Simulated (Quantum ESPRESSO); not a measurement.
# SnS: valence-band photoemission, part 3 of 16

What would valence photoemission of SnS look like, and what sets its shape?

What experiments report for this system:
- Spin–orbit splitting, Sn 3d core-level splitting (3d3/2 - 3d5/2): 8.5 eV (XPS, Al Kalpha; single crystal exfoliated in UHV; 300 K; atomic-like core-level splitting, not a band splitting). “Linear dichroism of the optical properties of SnS and SnSe van der Waals crystals”, 2024, arxiv:2409.17412.

Quantum ESPRESSO 7.5; DFT, PBEsol, plane waves, ultrasoft GBRV pseudopotentials, scalar-relativistic (the session's first sound run).

So far. Step 2 (The base run: self-consistent run): At this level the gap is 0.79 eV on the k-mesh of the self-consistent run, which can miss the band edges.

## 4. Projected DOS and spectra

projwfc.x splits the states by atom and shell, which the spectra need, since each shell has its own cross section.

File projwfc.in:

```
&projwfc
  prefix = 'pes'
  outdir = './tmp'
  filpdos = 'pes'
  ngauss = 0
  degauss = 0.00735
  DeltaE = 0.05
  Emin = -21.48
  Emax = 20.52
/
```

Run with:

```bash
OMP_NUM_THREADS=1 mpirun -n 4 projwfc.x -nk 4 -in projwfc.in > projwfc.out
```

What it wrote:

```text
[banner, memory and clock lines left out]
Program PROJWFC v.7.5 starts

          URL

     ./tmp/pes.save/

     IMPORTANT: XC functional enforced from input :
     Exchange-correlation= PBESOL
                           (   1   4  10   8   0   0   0)
     Any further DFT definition will be discarded
     Please, verify this is what you really want

     G-vector sticks info

     Gaussian broadening (read from input): ngauss,degauss=   0    0.007350

     Calling projwave ....

  Problem Sizes
  natomwfc =           52
  nbnd     =           60
  nkstot   =           90
  npwx     =         5608
  nkb      =          144

     Atomic states used for projection
     (read from pseudopotential files):

     state #   1: atom   1 (Sn ), wfc  1 (l=2 m= 1)
     state #   2: atom   1 (Sn ), wfc  1 (l=2 m= 2)
     state #   3: atom   1 (Sn ), wfc  1 (l=2 m= 3)
     state #   4: atom   1 (Sn ), wfc  1 (l=2 m= 4)
     state #   5: atom   1 (Sn ), wfc  1 (l=2 m= 5)
     state #   6: atom   1 (Sn ), wfc  2 (l=0 m= 1)
     state #   7: atom   1 (Sn ), wfc  3 (l=1 m= 1)
     state #   8: atom   1 (Sn ), wfc  3 (l=1 m= 2)
     state #   9: atom   1 (Sn ), wfc  3 (l=1 m= 3)
     state #  10: atom   2 (Sn ), wfc  1 (l=2 m= 1)
     state #  11: atom   2 (Sn ), wfc  1 (l=2 m= 2)
     state #  12: atom   2 (Sn ), wfc  1 (l=2 m= 3)
     state #  13: atom   2 (Sn ), wfc  1 (l=2 m= 4)
     state #  14: atom   2 (Sn ), wfc  1 (l=2 m= 5)
     state #  15: atom   2 (Sn ), wfc  2 (l=0 m= 1)
     state #  16: atom   2 (Sn ), wfc  3 (l=1 m= 1)
[...]
state #  29: atom   4 (Sn ), wfc  1 (l=2 m= 2)
     state #  30: atom   4 (Sn ), wfc  1 (l=2 m= 3)
     state #  31: atom   4 (Sn ), wfc  1 (l=2 m= 4)
     state #  32: atom   4 (Sn ), wfc  1 (l=2 m= 5)
     state #  33: atom   4 (Sn ), wfc  2 (l=0 m= 1)
     state #  34: atom   4 (Sn ), wfc  3 (l=1 m= 1)
     state #  35: atom   4 (Sn ), wfc  3 (l=1 m= 2)
     state #  36: atom   4 (Sn ), wfc  3 (l=1 m= 3)
     state #  37: atom   5 (S  ), wfc  1 (l=0 m= 1)
     state #  38: atom   5 (S  ), wfc  2 (l=1 m= 1)
     state #  39: atom   5 (S  ), wfc  2 (l=1 m= 2)
     state #  40: atom   5 (S  ), wfc  2 (l=1 m= 3)
     state #  41: atom   6 (S  ), wfc  1 (l=0 m= 1)
     state #  42: atom   6 (S  ), wfc  2 (l=1 m= 1)
     state #  43: atom   6 (S  ), wfc  2 (l=1 m= 2)
     state #  44: atom   6 (S  ), wfc  2 (l=1 m= 3)
     state #  45: atom   7 (S  ), wfc  1 (l=0 m= 1)
     state #  46: atom   7 (S  ), wfc  2 (l=1 m= 1)
     state #  47: atom   7 (S  ), wfc  2 (l=1 m= 2)
     state #  48: atom   7 (S  ), wfc  2 (l=1 m= 3)
     state #  49: atom   8 (S  ), wfc  1 (l=0 m= 1)
     state #  50: atom   8 (S  ), wfc  2 (l=1 m= 1)
     state #  51: atom   8 (S  ), wfc  2 (l=1 m= 2)
     state #  52: atom   8 (S  ), wfc  2 (l=1 m= 3)

 k =   0.0000000000  0.0000000000  0.0000000000
==== e(   1) =   -13.03701 eV ====
     psi = 0.212*[#   4]+0.212*[#  13]+0.212*[#  22]+0.212*[#  31]+0.034*[#   2]
          +0.034*[#  11]+0.034*[#  20]+0.034*[#  29]+0.001*[#   1]+0.001*[#  10]
          +0.001*[#  19]+0.001*[#  28]+0.001*[#  37]+0.001*[#  41]+0.001*[#  45]
          +0.001*[#  49]
    |psi|^2 = 1.000
==== e(   2) =   -13.01764 eV ====
     psi = 0.126*[#   4]+0.126*[#  13]+0.126*[#  22]+0.126*[#  31]+0.065*[#   2]
          +0.065*[#  11]+0.065*[#  20]+0.065*[#  29]+0.057*[#   1]+0.057*[#  10]
          +0.057*[#  19]+0.057*[#  28]
    |psi|^2 = 1.000
==== e(   3) =   -13.01388 eV ====
     psi = 0.197*[#   4]+0.197*[#  13]+0.197*[#  22]+0.197*[#  31]+0.035*[#   1]
          +0.035*[#  10]+0.035*[#  19]+0.035*[#  28]+0.017*[#   2]+0.017*[#  11]
          +0.017*[#  20]+0.017*[#  29]
    |psi|^2 = 1.000
==== e(   4) =   -13.00513 eV ====
     psi = 0.125*[#   1]+0.125*[#  10]+0.125*[#  19]+0.125*[#  28]+0.079*[#   4]
          +0.079*[#  13]+0.079*[#  22]+0.079*[#  31]+0.046*[#   2]+0.046*[#  11]
          +0.046*[#  20]+0.046*[#  29]
    |psi|^2 = 1.000
==== e(   5) =   -13.00206 eV ====
     psi = 0.226*[#   3]+0.226*[#  12]+0.226*[#  21]+0.226*[#  30]+0.023*[#   5]
          +0.023*[#  14]+0.023*[#  23]+0.023*[#  32]
    |psi|^2 = 1.000
==== e(   6) =   -12.99661 eV ====
     psi = 0.217*[#   3]+0.217*[#  12]+0.217*[#  21]+0.217*[#  30]+0.032*[#   5]
          +0.032*[#  14]+0.032*[#  23]+0.032*[#  32]
    |psi|^2 = 1.000
==== e(   7) =   -12.99635 eV ====
     psi = 0.243*[#   3]+0.243*[#  12]+0.243*[#  21]+0.243*[#  30]+0.007*[#   5]
          +0.007*[#  14]+0.007*[#  23]+0.007*[#  32]
    |psi|^2 = 1.000
==== e(   8) =   -12.99204 eV ====
     psi = 0.168*[#   1]+0.168*[#  10]+0.168*[#  19]+0.168*[#  28]+0.080*[#   4]
          +0.080*[#  13]+0.080*[#  22]+0.080*[#  31]+0.001*[#  37]+0.001*[#  41]
          +0.001*[#  45]+0.001*[#  49]
    |psi|^2 = 1.000
==== e(   9) =   -12.99036 eV ====
     psi = 0.180*[#   3]+0.180*[#  12]+0.180*[#  21]+0.180*[#  30]+0.070*[#   5]
          +0.070*[#  14]+0.070*[#  23]+0.070*[#  32]
    |psi|^2 = 1.000
==== e(  10) =   -12.98857 eV ====
     psi = 0.236*[#   1]+0.236*[#  10]+0.236*[#  19]+0.236*[#  28]+0.014*[#   2]
          +0.014*[#  11]+0.014*[#  20]+0.014*[#  29]
    |psi|^2 = 1.000
==== e(  11) =   -12.98708 eV ====
     psi = 0.180*[#   5]+0.180*[#  14]+0.180*[#  23]+0.180*[#  32]+0.070*[#   3]
          +0.070*[#  12]+0.070*[#  21]+0.070*[#  30]
    |psi|^2 = 1.000
==== e(  12) =   -12.97442 eV ====
     psi = 0.243*[#   5]+0.243*[#  14]+0.243*[#  23]+0.243*[#  32]+0.007*[#   3]
          +0.007*[#  12]+0.007*[#  21]+0.007*[#  30]
    |psi|^2 = 1.000
==== e(  13) =   -12.97208 eV ====
     psi = 0.201*[#   1]+0.201*[#  10]+0.201*[#  19]+0.201*[#  28]+0.030*[#   2]
          +0.030*[#  11]+0.030*[#  20]+0.030*[#  29]+0.019*[#   4]+0.019*[#  13]
          +0.019*[#  22]+0.019*[#  31]
    |psi|^2 = 1.000
==== e(  14) =   -12.96801 eV ====
     psi = 0.148*[#   4]+0.148*[#  13]+0.148*[#  22]+0.148*[#  31]+0.101*[#   1]
          +0.101*[#  10]+0.101*[#  19]+0.101*[#  28]
    |psi|^2 = 1.000
==== e(  15) =   -12.94479 eV ====
     psi = 0.201*[#   2]+0.201*[#  11]+0.201*[#  20]+0.201*[#  29]+0.036*[#   4]
          +0.036*[#  13]+0.036*[#  22]+0.036*[#  31]+0.012*[#   1]+0.012*[#  10]
          +0.012*[#  19]+0.012*[#  28]
    |psi|^2 = 1.000
==== e(  16) =   -12.94429 eV ====
     psi = 0.184*[#   2]+0.184*[#  11]+0.184*[#  20]+0.184*[#  29]+0.042*[#   4]
          +0.042*[#  13]+0.042*[#  22]+0.042*[#  31]+0.024*[#   1]+0.024*[#  10]
          +0.024*[#  19]+0.024*[#  28]
    |psi|^2 = 1.000
[...]
+0.024*[#  10]+0.024*[#  19]+0.024*[#  28]+0.023*[#   4]+0.023*[#  13]
          +0.023*[#  22]+0.023*[#  31]
[...]
+0.001*[#   4]+0.001*[#  13]+0.001*[#  22]+0.001*[#  31]
[...]
+0.002*[#  31]
[...]
+0.003*[#   7]+0.003*[#  16]+0.003*[#  25]+0.003*[#  34]
[...]
+0.002*[#   7]+0.002*[#  16]+0.002*[#  25]+0.002*[#  34]
[...]
+0.003*[#  51]
[...]
+0.068*[#  18]+0.068*[#  27]+0.068*[#  36]
[...]
+0.056*[#  18]+0.056*[#  27]+0.056*[#  36]
[...]
+0.051*[#  18]+0.051*[#  27]+0.051*[#  36]
[...]
+0.001*[#  49]
[...]
+0.032*[#  18]+0.032*[#  27]+0.032*[#  36]
[...]
+0.002*[#  37]+0.002*[#  41]+0.002*[#  45]+0.002*[#  49]
[...]
+0.002*[#  39]+0.002*[#  43]+0.002*[#  47]+0.002*[#  51]
[...]
+0.012*[#   6]+0.012*[#  15]+0.012*[#  24]+0.012*[#  33]
[...]
+0.012*[#  51]
[...]
+0.050*[#  44]+0.050*[#  48]+0.050*[#  52]
[...]
+0.001*[#  25]+0.001*[#  34]
[...]
+0.060*[#  44]+0.060*[#  48]+0.060*[#  52]
[...]
+0.001*[#  37]+0.001*[#  41]+0.001*[#  45]+0.001*[#  49]
[...]
+0.001*[#  38]+0.001*[#  42]+0.001*[#  46]+0.001*[#  50]
[...]
+0.003*[#  51]
[...]
+0.001*[#  49]
[...]
k =   0.0000000000  0.0000000000  0.3230272266
[...]
+0.001*[#  49]
[...]
+0.054*[#  19]+0.054*[#  28]
[...]
+0.019*[#  20]+0.019*[#  29]
[...]
+0.049*[#  20]+0.049*[#  29]
[...]
+0.005*[#  22]+0.005*[#  31]
[...]
+0.029*[#  22]+0.029*[#  31]
[...]
+0.002*[#  20]+0.002*[#  29]
[...]
+0.001*[#  38]+0.001*[#  42]+0.001*[#  46]+0.001*[#  50]
[...]
+0.001*[#   4]+0.001*[#  13]+0.001*[#  22]+0.001*[#  31]
[...]
+0.001*[#  31]
[...]
+0.004*[#   8]+0.004*[#  17]+0.004*[#  26]+0.004*[#  35]
[...]
+0.001*[#   7]+0.001*[#  16]+0.001*[#  25]+0.001*[#  34]
[...]
+0.006*[#  39]+0.006*[#  43]+0.006*[#  47]+0.006*[#  51]
[...]
+0.008*[#   7]+0.008*[#  16]+0.008*[#  25]+0.008*[#  34]
[...]
+0.005*[#   7]+0.005*[#  16]+0.005*[#  25]+0.005*[#  34]
[...]
+0.001*[#   6]+0.001*[#  15]+0.001*[#  24]+0.001*[#  33]
[...]
+0.003*[#  50]
[...]
k =   0.0000000000  0.0000000000  0.6460544532
[...]
+0.001*[#  49]
[...]
psi = 0.002*[#   9]+0.002*[#  18]+0.002*[#  27]+0.002*[#  36]
[...]
+0.001*[#  33]
[...]
k =   0.0000000000  0.0000000000  0.9690816797
[...]
+0.003*[#  50]
[...]
psi = 0.002*[#   9]+0.002*[#  18]+0.002*[#  27]+0.002*[#  36]
[...]
+0.002*[#  50]
[...]
psi = 0.003*[#   9]+0.003*[#  18]+0.003*[#  27]+0.003*[#  36]
[...]
k =   0.0000000000  0.0000000000 -1.2921089063
[...]
+0.007*[#  34]
[...]
+0.007*[#  34]
[...]
+0.027*[#  44]+0.027*[#  48]+0.027*[#  52]
[...]
+0.027*[#  44]+0.027*[#  48]+0.027*[#  52]
[...]
+0.026*[#  44]+0.026*[#  48]+0.026*[#  52]
[...]
+0.026*[#  44]+0.026*[#  48]+0.026*[#  52]
[...]
psi = 0.002*[#   9]+0.002*[#  18]+0.002*[#  27]+0.002*[#  36]
[...]
psi = 0.002*[#   9]+0.002*[#  18]+0.002*[#  27]+0.002*[#  36]
[...]
k =   0.0000000000  0.2809129671  0.0000000000
[...]
+0.013*[#  30]
[...]
+0.002*[#  31]
[...]
+0.020*[#  32]
[...]
+0.088*[#  14]+0.088*[#  23]+0.088*[#  32]+0.
[... cut ...]
[...]
+0.007*[#  26]+0.007*[#  35]
[...]
+0.007*[#  26]+0.007*[#  35]
[...]
+0.007*[#  26]+0.007*[#  35]
[...]
+0.007*[#  26]+0.007*[#  35]
[...]
+0.004*[#  15]+0.004*[#  24]+0.004*[#  33]
[...]
+0.004*[#  15]+0.004*[#  24]+0.004*[#  33]
[...]
+0.004*[#  15]+0.004*[#  24]+0.004*[#  33]
[...]
+0.004*[#  15]+0.004*[#  24]+0.004*[#  33]
[...]
+0.006*[#  45]+0.006*[#  49]
[...]
+0.006*[#  45]+0.006*[#  49]
[...]
+0.006*[#  45]+0.006*[#  49]
[...]
+0.006*[#  45]+0.006*[#  49]
[...]
+0.001*[#  39]+0.001*[#  43]+0.001*[#  47]+0.001*[#  51]
[...]
+0.001*[#  39]+0.001*[#  43]+0.001*[#  47]+0.001*[#  51]
[...]
+0.001*[#  39]+0.001*[#  43]+0.001*[#  47]+0.001*[#  51]
[...]
+0.001*[#  39]+0.001*[#  43]+0.001*[#  47]+0.001*[#  51]
[...]
k =  -0.5000000000 -1.4045648357  0.6460544532
[...]
+0.001*[#  37]+0.001*[#  41]+0.001*[#  45]+0.001*[#  49]
[...]
+0.001*[#  37]+0.001*[#  41]+0.001*[#  45]+0.001*[#  49]
[...]
+0.001*[#  37]+0.001*[#  41]+0.001*[#  45]+0.001*[#  49]
[...]
+0.001*[#  37]+0.001*[#  41]+0.001*[#  45]+0.001*[#  49]
[...]
|psi|^2 = 1.000
==== e(   9) =   -12.97963 eV ====
     psi = 0.109*[#   4]+0.109*[#  13]+0.109*[#  22]+0.109*[#  31]+0.067*[#   1]
[...]
|psi|^2 = 1.000
==== e(  10) =   -12.97963 eV ====
     psi = 0.109*[#   4]+0.109*[#  13]+0.109*[#  22]+0.109*[#  31]+0.067*[#   1]
[...]
|psi|^2 = 1.000
==== e(  11) =   -12.97963 eV ====
     psi = 0.109*[#   4]+0.109*[#  13]+0.109*[#  22]+0.109*[#  31]+0.067*[#   1]
[...]
|psi|^2 = 1.000
==== e(  12) =   -12.97963 eV ====
     psi = 0.109*[#   4]+0.109*[#  13]+0.109*[#  22]+0.109*[#  31]+0.067*[#   1]
[...]
|psi|^2 = 1.000
==== e(  13) =   -12.95610 eV ====
     psi = 0.133*[#   1]+0.133*[#  10]+0.133*[#  19]+0.133*[#  28]+0.058*[#   5]
[...]
|psi|^2 = 1.000
==== e(  14) =   -12.95610 eV ====
     psi = 0.133*[#   1]+0.133*[#  10]+0.133*[#  19]+0.133*[#  28]+0.058*[#   5]
          +0.058*[#  14]+0.058*[#  23]+0.058*[#  32]+0.029*[#   2]+0.029*[#  11]
          +0.029*[#  20]+0.029*[#  29]+0.016*[#   4]+0.016*[#  13]+0.016*[#  22]
          +0.016*[#  31]+0.014*[#   3]+0.014*[#  12]+0.014*[#  21]+0.014*[#  30]

    |psi|^2 = 1.000
==== e(  15) =   -12.95610 eV ====
     psi = 0.133*[#   1]+0.133*[#  10]+0.133*[#  19]+0.133*[#  28]+0.058*[#   5]
          +0.058*[#  14]+0.058*[#  23]+0.058*[#  32]+0.029*[#   2]+0.029*[#  11]
          +0.029*[#  20]+0.029*[#  29]+0.016*[#   4]+0.016*[#  13]+0.016*[#  22]
          +0.016*[#  31]+0.014*[#   3]+0.014*[#  12]+0.014*[#  21]+0.014*[#  30]

    |psi|^2 = 1.000
==== e(  16) =   -12.95610 eV ====
     psi = 0.133*[#   1]+0.133*[#  10]+0.133*[#  19]+0.133*[#  28]+0.058*[#   5]
          +0.058*[#  14]+0.058*[#  23]+0.058*[#  32]+0.029*[#   2]+0.029*[#  11]
          +0.029*[#  20]+0.029*[#  29]+0.016*[#   4]+0.016*[#  13]+0.016*[#  22]
          +0.016*
```

Wall time 3.2 s (4 MPI ranks of Arm Neoverse V2, shared host).

This step gave:

```yaml
zero_of_energy: valence-band maximum
gap_from_the_dos_mesh: 0.816 eV
share_of_occupied_states_in_no_projected_shell: 0.0037 of the occupied states in the window
```

The DOS has structure finer than the step of the table below, so its rows give means over 1 eV, whole bins alone (the curve runs from -21.4 to 7.69 eV). Peaks (eV: height): total -21.1: 176; S 3p -3.2: 4.54, -2.6: 5.34, -2.1: 6.54, -0.6: 3.34; Sn 5s -7.0: 2.71, -6.6: 2.98, -5.7: 0.802, -0.5: 1.55; Sn 5p 2.0: 3.33, 3.0: 4.44, 4.0: 3.70, 4.5: 3.78; S 3s -12.2: 9.68.

DOS against E, zero at the valence-band maximum; means over each step; values in states/eV/cell:

| E (eV) | total | S 3p | Sn 5s | Sn 5p | S 3s | Sn 4d |
| --- | --- | --- | --- | --- | --- | --- |
| -15 | 0 | 0 | 0 | 0 | 0 | 0 |
| -14 | 0.365 | 0.00499 | 0.0756 | 0.0291 | 0.254 | 0 |
| -13 | 3.32 | 0.0570 | 0.332 | 0.448 | 2.47 | 0.00903 |
| -12 | 4.32 | 0.0251 | 0.126 | 0.461 | 3.67 | 0.0261 |
| -11 | 0 | 0 | 0 | 0 | 0 | 0 |
| -10 | 0 | 0 | 0 | 0 | 0 | 0 |
| -9 | 0 | 0 | 0 | 0 | 0 | 0 |
| -8 | 1.50 | 0.487 | 0.890 | 0.0646 | 0.0479 | 0.00114 |
| -7 | 4.36 | 1.43 | 2.46 | 0.236 | 0.217 | 0.00307 |
| -6 | 1.75 | 0.579 | 0.855 | 0.104 | 0.207 | 0.00158 |
| -5 | 1.76 | 0.895 | 0.246 | 0.525 | 0.0883 | 0.00172 |
| -4 | 4.60 | 2.86 | 0.168 | 1.48 | 0.0584 | 0.00670 |
| -3 | 5.88 | 4.11 | 0.188 | 1.45 | 0.0774 | 0.0107 |
| -2 | 5.78 | 4.32 | 0.358 | 0.979 | 0.0460 | 0.0107 |
| -1 | 5.21 | 2.84 | 1.10 | 1.10 | 0.0642 | 0.00451 |
| 0 | 1.16 | 0.624 | 0.354 | 0.150 | 0.00891 | 8.0e-4 |
| 1 | 0.879 | 0.133 | 0.0717 | 0.553 | 0.0760 | 4.7e-4 |
| 2 | 4.52 | 0.786 | 0.258 | 2.92 | 0.272 | 0.00215 |
| 3 | 6.23 | 1.33 | 0.202 | 3.85 | 0.152 | 0.00255 |
| 4 | 5.32 | 1.10 | 0.101 | 3.24 | 0.0711 | 0.00179 |
| 5 | 4.97 | 1.01 | 0.0808 | 2.71 | 0.0702 | 0.00125 |
| 6 | 3.83 | 0.601 | 0.0358 | 1.44 | 0.0325 | 5.9e-4 |
| 7 | 3.84 | 0.176 | 0.0106 | 0.543 | 0.0154 | 3.4e-4 |

Simulated valence spectra by photon energy, shown to 13 eV, since a deeper line would dwarf them at some energies; the 100 % can be that line's tail at the edge; this run's widths, added to any smearing of the DOS itself: Gaussian 0.2 eV, Lorentzian 0.2 eV plus 0.08 an eV of depth. The intensity by binding energy, zero at the valence-band maximum; values in % of the maximum within 13 eV:

| binding energy (eV) | 21.2 eV | 40.8 eV | 100 eV | 1486.7 eV | 5414.7 eV |
| --- | --- | --- | --- | --- | --- |
| -1.0 | 2.43 | 5.93 | 3.38 | 4.57 | 3.50 |
| -0.5 | 4.04 | 7.69 | 5.09 | 6.01 | 5.19 |
| 0.0 | 12.8 | 16.9 | 14.6 | 14.3 | 16.3 |
| 0.5 | 54.2 | 58.2 | 58.0 | 49.2 | 60.8 |
| 1.0 | 63.6 | 66.4 | 64.2 | 53.3 | 61.8 |
| 1.5 | 60.2 | 61.4 | 60.3 | 45.5 | 47.8 |
| 2.0 | 95.7 | 90.8 | 96.2 | 55.8 | 44.3 |
| 2.5 | 95.1 | 90.6 | 93.3 | 55.7 | 43.7 |
| 3.0 | 83.5 | 80.6 | 79.9 | 51.1 | 41.6 |
| 3.5 | 77.0 | 75.4 | 72.1 | 49.1 | 41.6 |
| 4.0 | 61.9 | 62.6 | 57.3 | 42.6 | 38.0 |
| 4.5 | 46.0 | 49.9 | 43.7 | 36.2 | 34.7 |
| 5.0 | 25.1 | 33.3 | 27.0 | 27.5 | 29.6 |
| 5.5 | 14.7 | 27.0 | 20.5 | 26.5 | 32.8 |
| 6.0 | 15.5 | 31.2 | 24.6 | 33.8 | 45.9 |
| 6.5 | 22.3 | 42.4 | 35.5 | 49.5 | 72.6 |
| 7.0 | 22.9 | 44.1 | 37.0 | 53.4 | 80.7 |
| 7.5 | 18.5 | 38.4 | 31.0 | 46.3 | 69.1 |
| 8.0 | 10.4 | 26.8 | 18.8 | 29.9 | 40.5 |
| 8.5 | 4.59 | 19.2 | 10.5 | 18.7 | 20.4 |
| 9.0 | 2.54 | 17.6 | 8.05 | 15.9 | 14.4 |
| 9.5 | 1.69 | 18.4 | 7.71 | 16.1 | 13.1 |
| 10.0 | 1.24 | 20.6 | 8.46 | 17.9 | 14.1 |
| 10.5 | 0.961 | 24.5 | 10.4 | 21.6 | 17.4 |
| 11.0 | 0.777 | 32.1 | 14.7 | 29.2 | 24.8 |
| 11.5 | - | 48.9 | 25.0 | 46.5 | 42.8 |
| 12.0 | - | 82.8 | 46.6 | 82.0 | 80.7 |
| 12.5 | - | 99.3 | 56.5 | 99.2 | 99.1 |

Maxima picked by a test of local sharpness, so broad peaks and shoulders can be missing; peaks within 0.45 eV of a curve's cut are left out. Valence peaks, by row:

| photon energy (eV) | binding energy (eV) | height (% of the maximum within 13 eV) | main shell | its share (%) |
| --- | --- | --- | --- | --- |
| 21.2 | 6.738 | 23.68 | S 3p | 88.91 |
| 21.2 | 2.138 | 100 | S 3p | 87.68 |
| 21.2 | 1.138 | 64.11 | S 3p | 80.85 |
| 40.8 | 12.44 | 100 | S 3s | 70.33 |
| 40.8 | 6.788 | 44.84 | S 3p | 39.33 |
| 40.8 | 2.138 | 94.5 | S 3p | 77.69 |
| 40.8 | 1.088 | 66.72 | S 3p | 65.01 |
| 100 | 12.39 | 57.16 | S 3s | 85.81 |
| 100 | 6.788 | 37.82 | S 3p | 59.47 |
| 100 | 2.138 | 100 | S 3p | 93.64 |
| 100 | 1.088 | 64.41 | S 3p | 85.88 |
| 100 | 0.6882 | 64.67 | S 3p | 85.41 |
| 1487 | 12.44 | 100 | S 3s | 74.41 |
| 1487 | 6.838 | 53.75 | Sn 5s | 57.75 |
| 1487 | 2.138 | 57.5 | S 3p | 57.39 |
| 1487 | 0.6882 | 54.14 | Sn 5s | 36.77 |
| 5415 | 12.39 | 100 | S 3s | 79.47 |
| 5415 | 6.888 | 80.99 | Sn 5s | 81.41 |
| 5415 | 3.188 | 42.14 | Sn 5p | 49.01 |
| 5415 | 2.088 | 44.71 | Sn 5p | 36.17 |
| 5415 | 0.6382 | 65.64 | Sn 5s | 65.57 |

(Part 3 of 16 ends here.)

[Logs are printed without paths, hosts, clocks, repeated set-up lines and the standing remarks that a program may print on its own settings, such as how far it seeks lower states.]

[Hosts, paths, dates, database ids (printed as entryN), source tags and the programs' standing remarks are cut or masked in the printed files.]

[Maps of the electrostatic potential energy from the unnamed code leave out the sawtooth potential of an applied field or a dipole correction, so their vacuum need not be flat; work functions include it.]

[Peak lists hold at most the 14 tallest peaks of each spectrum; further lines can be left out.]
